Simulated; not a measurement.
**N_i (6-fold void) in GaN (F-43m), charge −1**

One charge state (−1) of a self-interstitial in GaN (F-43m), run in a cell of 54 host atoms with 1 N put in.

Program: an electronic-structure code. Level of theory: plane-wave PAW DFT, r2SCAN and HSE06; relaxation and single points of a defect supercell at fixed charge in a uniform background. Results are calculated unless marked as measured.

## 1. The starting structure

The cell holds 55 atoms: 27 Ga and 28 N. Cell: a = 9.542 Å, b = 9.542 Å, c = 9.542 Å, α = 60.0°, β = 60.0°, γ = 60.0°. It derives from GaN (space group F-43m). Nearest the centre at fractional (0.208, 0.875, 0.708): N55 at 0.00 Å, Ga35 at 1.86 Å, N6 at 1.86 Å, Ga5 at 1.86 Å, Ga23 at 1.86 Å, N18 at 1.86 Å, N36 at 1.86 Å, N34 at 2.92 Å. The cell carries charge −1.

Structure file:

```xyz
55
Lattice="0.0000 6.7473 6.7473 6.7473 0.0000 6.7473 6.7473 6.7473 0.0000" Properties=species:S:1:pos:R:3 pbc="T T T"
Ga    0.0000    0.0000    0.0000
N     1.1245    1.1245    1.1245
Ga    2.2491    2.2491    0.0000
N     3.3736    3.3736    1.1245
Ga    4.4982    4.4982    0.0000
N     5.6227    5.6227    1.1245
Ga    2.2491    0.0000    2.2491
N     3.3736    1.1245    3.3736
Ga    4.4981    2.2491    2.2491
N     5.6228    3.3736    3.3736
Ga    6.7473    4.4982    2.2491
N     7.8719    5.6227    3.3736
Ga    4.4982    0.0000    4.4982
N     5.6227    1.1245    5.6227
Ga    6.7473    2.2491    4.4982
N     7.8719    3.3736    5.6227
Ga    8.9964    4.4982    4.4982
N    10.1209    5.6227    5.6227
Ga    0.0000    2.2491    2.2491
N     1.1245    3.3736    3.3736
Ga    2.2491    4.4981    2.2491
N     3.3736    5.6228    3.3736
Ga    4.4982    6.7473    2.2491
N     5.6227    7.8719    3.3736
Ga    2.2491    2.2491    4.4981
N     3.3736    3.3736    5.6228
Ga    4.4981    4.4981    4.4981
N     5.6228    5.6228    5.6228
Ga    6.7473    6.7473    4.4981
N     7.8719    7.8719    5.6228
Ga    4.4982    2.2491    6.7473
N     5.6227    3.3736    7.8719
Ga    6.7473    4.4981    6.7473
N     7.8719    5.6228    7.8719
Ga    8.9964    6.7473    6.7473
N    10.1209    7.8719    7.8719
Ga    0.0000    4.4982    4.4982
N     1.1245    5.6227    5.6227
Ga    2.2491    6.7473    4.4982
N     3.3736    7.8719    5.6227
Ga    4.4982    8.9964    4.4982
N     5.6227   10.1209    5.6227
Ga    2.2491    4.4982    6.7473
N     3.3736    5.6227    7.8719
Ga    4.4981    6.7473    6.7473
N     5.6228    7.8719    7.8719
Ga    6.7473    8.9964    6.7473
N     7.8719   10.1209    7.8719
Ga    4.4982    4.4982    8.9964
N     5.6227    5.6227   10.1209
Ga    6.7473    6.7473    8.9964
N     7.8719    7.8719   10.1209
Ga    8.9964    8.9964    8.9964
N    10.1209   10.1209   10.1209
N    10.6832    6.1850    7.3095
```

Known beforehand: the electronic dielectric constant, 6.00, and the static one, 10.56, computed on the host (DFPT, PBEsol).

The cell's shortest repeat is 9.5 Å.

Spin is on, and the cell's moment is fixed at 2 μB.

## 2. Geometry, r2SCAN

Each atom starts 0.05 Å or so off its site in a random direction: a symmetric start keeps its symmetry, and would miss off-centre moves and Jahn–Teller distortions. Forces are taken on a 2×2×2 shifted mesh. The cell holds 1 electron more than the neutral one, with a uniform background that keeps it neutral on the whole. The moment is locked at 2 μB to get this spin state; other moments, where tried, are runs of their own.

Input file qm1_M2.relax/input.yaml:

```yaml
crystal:
  lattice:
    - [0.0, 2.24909695, 2.24909695]
    - [2.24909695, 0.0, 2.24909695]
    - [2.24909695, 2.24909695, 0.0]
  atoms:
    - { symbol: Ga, position: [0.0, 0.0, 0.0] }
    - { symbol: "N", position: [0.25, 0.25, 0.25] }
  supercell: [3, 3, 3]
  defects:
    - { interstitial: { symbol: "N", position: [0.208333, 0.875, 0.708333] } }
total_charge: -1
basis:
  ecutwfc: 500
  xc_grid: 2
hamiltonian:
  xc: r2scan
  pseudopotentials: { kind: paw, paw: { folder: soft_1 } }
kpoints:
  mp_grid: { grid: [2, 2, 2], shift: [0.5, 0.5, 0.5] }
magnetization:
  spin_polarized: true
  initial_magnetization: 2
  spin_locking: { lock_magnetization: hard }
scf:
  occupations: { method: fixed }
  max_iter: 80
output:
  forces: true
  charged_corrections:
    epsilon: 6.0
    static_epsilon: 10.56
    defect_position: [0.208333, 0.875, 0.708333]
relax:
  f_tol: 0.02
  max_steps: 60
  random_displacement: { amplitude: 0.05, seed: 5466 }
checkpoint:
  write: "../qm1_M2.relax.run"
  compress: false
  write_wavefunctions: true
  write_every: 100000
```

Started as:

```console
$ dft run input.yaml --threads 32 --pin off --max-ram 84787MiB --backend cuda --events-out ev --progress --plain --runs-dir out --max-vram 78GiB
```

Numbers of over 12 decimals in the logs are rounded to 6 here.

Log:

```text
[... repeated set-up lines and file paths are left out, and long positions are rounded to six places ...]
Warning: This run holds its total moment fixed (magnetization.spin_locking.lock_magnetization: hard) and mixes its density by anderson or broyden (scf.mixing.algorithm, typed or taken by auto). [...]
Engine: dft, aarch64-unknown-linux-gnu
Pseudopotentials: kind: paw
Pseudopotential: Ga, paw, valence charge 13, recommended cutoff 500 eV (meta_gga), soft_1/Ga.paw
Pseudopotential: N, paw, valence charge 5, recommended cutoff 500 eV (meta_gga), soft_1/N.paw
Functional definition: r2SCAN
  parameter k0 = 0.174
  parameter k1 = 0.065
  parameter a1 = 4.9479
  exchange = r2scan_x(k0 = k0, k1 = k1, a1 = a1)
  correlation = r2scan_c
[...]
Crystal: 55 atoms, lattice volume = 614.353 Å³
Basis set: ecut = 500 eV, 15593 PW (Γ), exchange–correlation on 144×144×144 points (8 copies of the dense FFT grid, shifted against one another)
Bands: 302, of which v1, the nominal top of the filled ones, is band 246 counted from 1 (245 counted from 0)
Symmetry: 1 space group operations
k-points: 4 of 8 (time reversal used)
Non-local potential: Ga, projectors of the file, l = 0: 2, l = 1: 2, l = 2: 3, l = 3: 1
Non-local potential: N, projectors of the file, l = 0: 2, l = 1: 2, l = 2: 1
PAW form: soft (Blöchl's): semilocal exchange-correlation on the pseudo side does not see the compensation charge
PAW frozen core: Ga, regenerated for the run's functional (the file was generated under x = pbe(κ = 0.804, μ = 0.219515), c = pbe(β = 0.066725))
PAW frozen core: N, regenerated for the run's functional (the file was generated under x = pbe(κ = 0.804, μ = 0.219515), c = pbe(β = 0.066725))
PAW one-centre angular grid: Ga, 590 points (default); XC on 160 Gauss nodes
PAW one-centre angular grid: N, 302 points (default); XC on 160 Gauss nodes
Initial density: superposition of atomic densities (chi_scale 0.1, normalization cell, long waves kept (reshape's long-wave potential 0.23 eV rms))
Starting moments: Σ|m| = 2 μB on 55 of 55 sites
Initial wavefunctions: pseudopotential atomic-orbital guess
[...]
Functional: x = r2scan, c = r2scan; τ floored in thin density (d = 2e-4 eV/Å³)
SCF iter   1: F=—  HF=-113132.730952 eV  |Δ(HF+E_count)|=         —  Δρ=5.77e-2 (↑5.36e-2 ↓5.77e-2)  dr2=6.40e1  dr2_τ=1.98e0  dr2_m=2.86e-1  M=2.000 μB ∫|m|=2.030 μB  Hψ=6391
preconditioner: auto → Resta (q_TF=auto, 2.629 Å⁻¹)  ε∞=4.5  [insulator: Δε(μ)=0.096 eV  Ē_g=17.689 eV  n_scr=168 (ndim 8)  ℏωp=33.2 eV  f_vac=0.000  ε∞_Penn≈4.5]
spin=Collinear: Resta preconditioning applied to the charge; magnetization (m = ρ↑ − ρ↓) channel mixes plain (no charge-response kernel on spin).
SCF iter   2: F=—  HF=-113123.422740 eV  |Δ(HF+E_count)|=    9.31e0  Δρ=3.68e-2 (↑3.68e-2 ↓3.48e-2)  dr2=2.29e1  dr2_τ=1.26e-1  dr2_m=1.12e-1  M=2.000 μB ∫|m|=2.122 μB  Hψ=4112  κ⁻¹=1.0e0(r=1)
[...]
SCF iter  12: F=-113122.274862 eV  HF=-113122.274854 eV  |Δ(HF+E_count)|=   4.55e-5  Δρ=1.92e-5 (↑1.89e-5 ↓1.92e-5)  dr2=3.36e-6  dr2_τ=3.25e-8  dr2_m=9.72e-9  M=2.000 μB ∫|m|=2.124 μB  Hψ=6384
SCF 1 converged in 12 iterations: F = -113122.274862 eV  dr2 = 3.36e-6
  greatest PAW one-centre occupation: 0.996 electrons in one spin orbital (limit 2), on the Ga atom at site 22 (counted from 0), in its partial waves of l = 2
relax step   1: F+E_penalty+E_count = -113122.27486188 eV  Δ(F+E_penalty+E_count) = +0.000e0 eV  max|allowed force component| = 7.078e0 eV/Å  Δτ_max = 0.0000 Å  (12 SCF iters, dr2 threshold 1.00e-5 eV, accepted)
[... the SCF cycles and remarks between the steps are left out from here to the last step ...]
relax step   2: F+E_penalty+E_count = -113125.73305987 eV  Δ(F+E_penalty+E_count) = -3.458e0 eV  max|allowed force component| = 4.281e0 eV/Å  Δτ_max = 0.1529 Å  (8 SCF iters, dr2 threshold 1.00e-4 eV, accepted)
relax step   3: F+E_penalty+E_count = -113127.27292358 eV  Δ(F+E_penalty+E_count) = -1.540e0 eV  max|allowed force component| = 2.691e-1 eV/Å  Δτ_max = 0.2000 Å  (8 SCF iters, dr2 threshold 1.00e-4 eV, accepted)
relax step   4: F+E_penalty+E_count = -113127.41709015 eV  Δ(F+E_penalty+E_count) = -1.442e-1 eV  max|allowed force component| = 4.424e-1 eV/Å  Δτ_max = 0.2000 Å  (9 SCF iters, dr2 threshold 4.53e-6 eV, accepted)
relax step   5: F+E_penalty+E_count = -113127.61039886 eV  Δ(F+E_penalty+E_count) = -1.933e-1 eV  max|allowed force component| = 5.232e-1 eV/Å  Δτ_max = 0.1960 Å  (9 SCF iters, dr2 threshold 1.22e-5 eV, accepted)
relax step   6: F+E_penalty+E_count = -113127.77347164 eV  Δ(F+E_penalty+E_count) = -1.631e-1 eV  max|allowed force component| = 9.953e-1 eV/Å  Δτ_max = 0.1907 Å  (10 SCF iters, dr2 threshold 1.00e-4 eV, accepted)
relax step   7: F+E_penalty+E_count = -113128.04339638 eV  Δ(F+E_penalty+E_count) = -2.699e-1 eV  max|allowed force component| = 1.497e0 eV/Å  Δτ_max = 0.1700 Å  (8 SCF iters, dr2 threshold 1.00e-4 eV, accepted)
relax step   8: F+E_penalty+E_count = -113128.12984708 eV  Δ(F+E_penalty+E_count) = -8.645e-2 eV  max|allowed force component| = 9.497e-1 eV/Å  Δτ_max = 0.1985 Å  (8 SCF iters, dr2 threshold 1.00e-4 eV, accepted)
relax step   9: F+E_penalty+E_count = -113128.23492455 eV  Δ(F+E_penalty+E_count) = -1.051e-1 eV  max|allowed force component| = 9.105e-1 eV/Å  Δτ_max = 0.1254 Å  (7 SCF iters, dr2 threshold 1.00e-4 eV, accepted)
relax step  10: F+E_penalty+E_count = -113127.92638833 eV  Δ(F+E_penalty+E_count) = +3.085e-1 eV  max|allowed force component| = 8.989e-1 eV/Å  Δτ_max = 0.1268 Å  (7 SCF iters, dr2 threshold 1.00e-4 eV, rejected (line search))
relax step  11: F+E_penalty+E_count = -113128.28120177 eV  Δ(F+E_penalty+E_count) = -4.628e-2 eV  max|allowed force component| = 1.376e-1 eV/Å  Δτ_max = 0.0396 Å  (13 SCF iters, accepted)
relax step  12: F+E_penalty+E_count = -113128.28430053 eV  Δ(F+E_penalty+E_count) = -3.099e-3 eV  max|allowed force component| = 2.604e-2 eV/Å  Δτ_max = 0.0079 Å  (7 SCF iters, dr2 threshold 1.18e-6 eV, accepted)
[...]
relax step  13: F+E_penalty+E_count = -113128.28449395 eV  Δ(F+E_penalty+E_count) = -1.934e-4 eV  max|allowed force component| = 1.253e-2 eV/Å  Δτ_max = 0.0020 Å  (7 SCF iters, accepted)
[...]
SCF iter   2: F=-113128.284494 eV  HF=-113128.284494 eV  |Δ(HF+E_count)|=   9.11e-9  Δρ=5.25e-7 (↑5.25e-7 ↓5.25e-7)  dr2=6.20e-9  dr2_τ=3.53e-11  dr2_m=2.56e-11  M=2.000 μB ∫|m|=2.289 μB  Hψ=4416
SCF 14 converged in 2 iterations: F = -113128.284494 eV  dr2 = 6.20e-9
[...]
NSCF: frozen V_eff on 4 k-points
the band table was solved once a step of the walk had ended and its energy, with any forces and stress, was formed, with the checks that follow a solve (7759 applications of the Hamiltonian). They found nothing against the state; [...]
SCF converged after 2 iterations
Stability not checked: this state was not tested for a lower state beside it, because the mixer in use, unlike msr1, does not test its closes by its own steps (another_mixer; see scf.mixing.algorithm and scf.lower_state_search)
Magnetization: 2.0000 μB (247.0000 up, 245.0000 down)
Absolute magnetization: 2.2934 μB (∫|ρ↑−ρ↓|, with the PAW one-centre terms)
Spin contamination: 0.0154 ħ² per cell (⟨S²⟩ above its minimum at these occupations)
Per-site moments (μB) at R_I (Å): [(0.000199064, 0.771732), (0.00582651, 0.797046), (0.00266724, 0.781509), [... 6 left out ...]
Free energy (F): -113128.284494 eV
Harris-Foulkes:  -113128.284494 eV  (|F-HF|=8.56e-9)
Internal energy: -113128.284494 eV  (E = F + TS)
E sigma→0 (E₀):  -113128.284494 eV
Fermi energy:    10.696659 (↑ 10.387456, ↓ 10.696659) eV
--- Per-component energies (eV) ---
  E_band       = -324.623598
  E_kinetic    = 6651.945229
  E_local      = -38179.190153  (includes V_loc(G=0)·N_el)
  E_nonlocal   = -1388.737351
  E_hartree    = 24249.538414
  E_xc         = -3201.133424
  E_vxc        = -3884.194404  (∫ρ·V_xc dr)
  E_paw        = -57953.200039  (= ΣΔE_a)
  E_vpaw       = -12235.623786  (= ΣTr[D̂ρ^β])
  E_aug_tail   = 0.000602  (compensation charges beyond the density's cutoff)
  E_vtau       = 212.099673  (kinetic-family band-sum trace: ∫τ·v_τ [+ j·A + Jᵃ·Aᵃ] dr)
  E_ewald      = -43289.047194
  E_core_change = -18.460579  (= ΣΔE_core)
  E_smearing   = -0.000000  (= −TS)
  E_closure    = -0.000000  (closes the sum)
  E_deformation_potential = -18.265314  (in the stress; not in F)
  Σ components = -113128.284494   (vs F -113128.284494, Δ=0.00e0)
--- Forces (eV/Å), atoms counted from 1 ---
  atom   1  Ga     0.00182856     0.00128145    -0.00033593
  atom   2  N     -0.00245681    -0.00182662    -0.00009030
  [... 2 atoms left out ...]
  atom   5  Ga     0.00383556     0.00691129    -0.00868696
  atom   6  N     -0.00071434    -0.00167167    -0.00020075
  [... 49 more lines of this table ...]
  max |Σ_I F_I| component: 5.63e-3 eV/Å
--- Charged-cell corrections in eV (Makov–Payne, q = -1.000 e, ε = 10.560) ---
  F (periodic)     = -113128.284494  (uncorrected; the corrections below are reported, never added to it)
  E_corr1          = +0.231646  (monopole, q²α_M/2εL)
  F Makov-Payne    = -113128.052848  (F + E_corr1; no measured alignment; for a localised charge, not one spread in a band: unchecked)
  no potential alignment in this run, which stands beside a crystal: run the host's input off dft write-host-input, and read the two finished runs by dft place-levels (neither reads a slab, a wire or a sheet, whose cell leaves a vacuum)
--- Band table (eV; the first three rows and the last of 8) ---
  k-point 0 ↑: bands = ["-7.7003", "-7.0125", "-6.6726", "-6.5288", "-6.5232", "-6.4627", "-6.4217", "-6.4196", "-6.3682", "-6.3642", [... rest cut ...]
  k-point 1 ↑: bands = ["-7.6511", "-6.9684", "-6.7878", "-6.6735", "-6.5980", "-6.4816", "-6.3761", "-6.3544", "-6.3327", "-6.2817", [... rest cut ...]
--- Relaxed structure (13 steps of the walk, 12 accepted, 0 SCFs on fresh bases) ---
  F+E_penalty+E_count = -113128.28449395 eV   max|allowed force component| = 1.253e-2 eV/Å
  atoms:
    - { symbol: Ga, position: [-0.006560, 0.002782, 0.010137] }
    - { symbol: N, position: [0.082245, 0.083159, 0.089307] }
    [... 2 atoms left out ...]
    - { symbol: Ga, position: [0.001746, 0.003382, 0.673113] }
    - { symbol: N, position: [0.063910, 0.100958, 0.770803] }
  [... 49 more lines of this table ...]
```

It took 20 s on 1 × NVIDIA GB200 with 32 threads of Arm Neoverse V2, shared host; peak memory 3.6 GiB; 1.8 min of CPU time.

Step by step:

```tsv
step	energy less that of the first step (eV)	largest force component (eV/Å)
1	0.0000	7.0780
2	-3.4582	4.2812
3	-4.9981	0.2691
4	-5.1422	0.4424
5	-5.3355	0.5232
6	-5.4986	0.9953
7	-5.7685	1.4974
8	-5.8550	0.9497
9	-5.9601	0.9105
10	-5.6515	0.8989
11	-6.0063	0.1376
12	-6.0094	0.0260
13	-6.0096	0.0125
```

Relaxation step 10 was tried and not accepted.

The atoms that moved most (Å, from the sites as typed, ahead of the random displacement, the mean shift of all atoms taken out):

```tsv
atom	dx	dy	dz	length
N55	-0.553	-0.550	0.551	0.955
N6	0.256	0.009	-0.011	0.257
N34	-0.236	0.011	-0.010	0.237
N36	0.009	0.113	-0.010	0.114
N18	0.011	0.010	-0.113	0.113
N22	0.010	0.011	0.092	0.093
N4	0.012	-0.092	-0.011	0.093
Ga23	0.063	-0.037	-0.056	0.092
```

The largest force component ends at 0.0125 eV/Å, within the tolerance of 0.02 eV/Å. The energy fell by 6.01 eV, counted from the randomly displaced start.

Neighbours of N55 at the end:

```tsv
atom	distance (Å)
Ga35	1.926
Ga23	1.926
Ga21	1.928
Ga5	1.928
N18	2.350
N36	2.350
N4	2.353
N22	2.353
```

(Part 1 of 2 ends here.)

[Logs are printed without paths, hosts, clocks, repeated set-up lines and the standing remarks that a program may print on its own settings, such as how far it seeks lower states.]

[Hosts, paths, dates, database ids (printed as entryN), source tags and the programs' standing remarks are cut or masked in the printed files.]

[A defect's name tells the site on which it was built; relaxed atoms can leave that site.]

[For some hosts the program warned that the k-mesh of the response run may be too coarse for force constants and the static dielectric constant; such warnings are not shown here.]
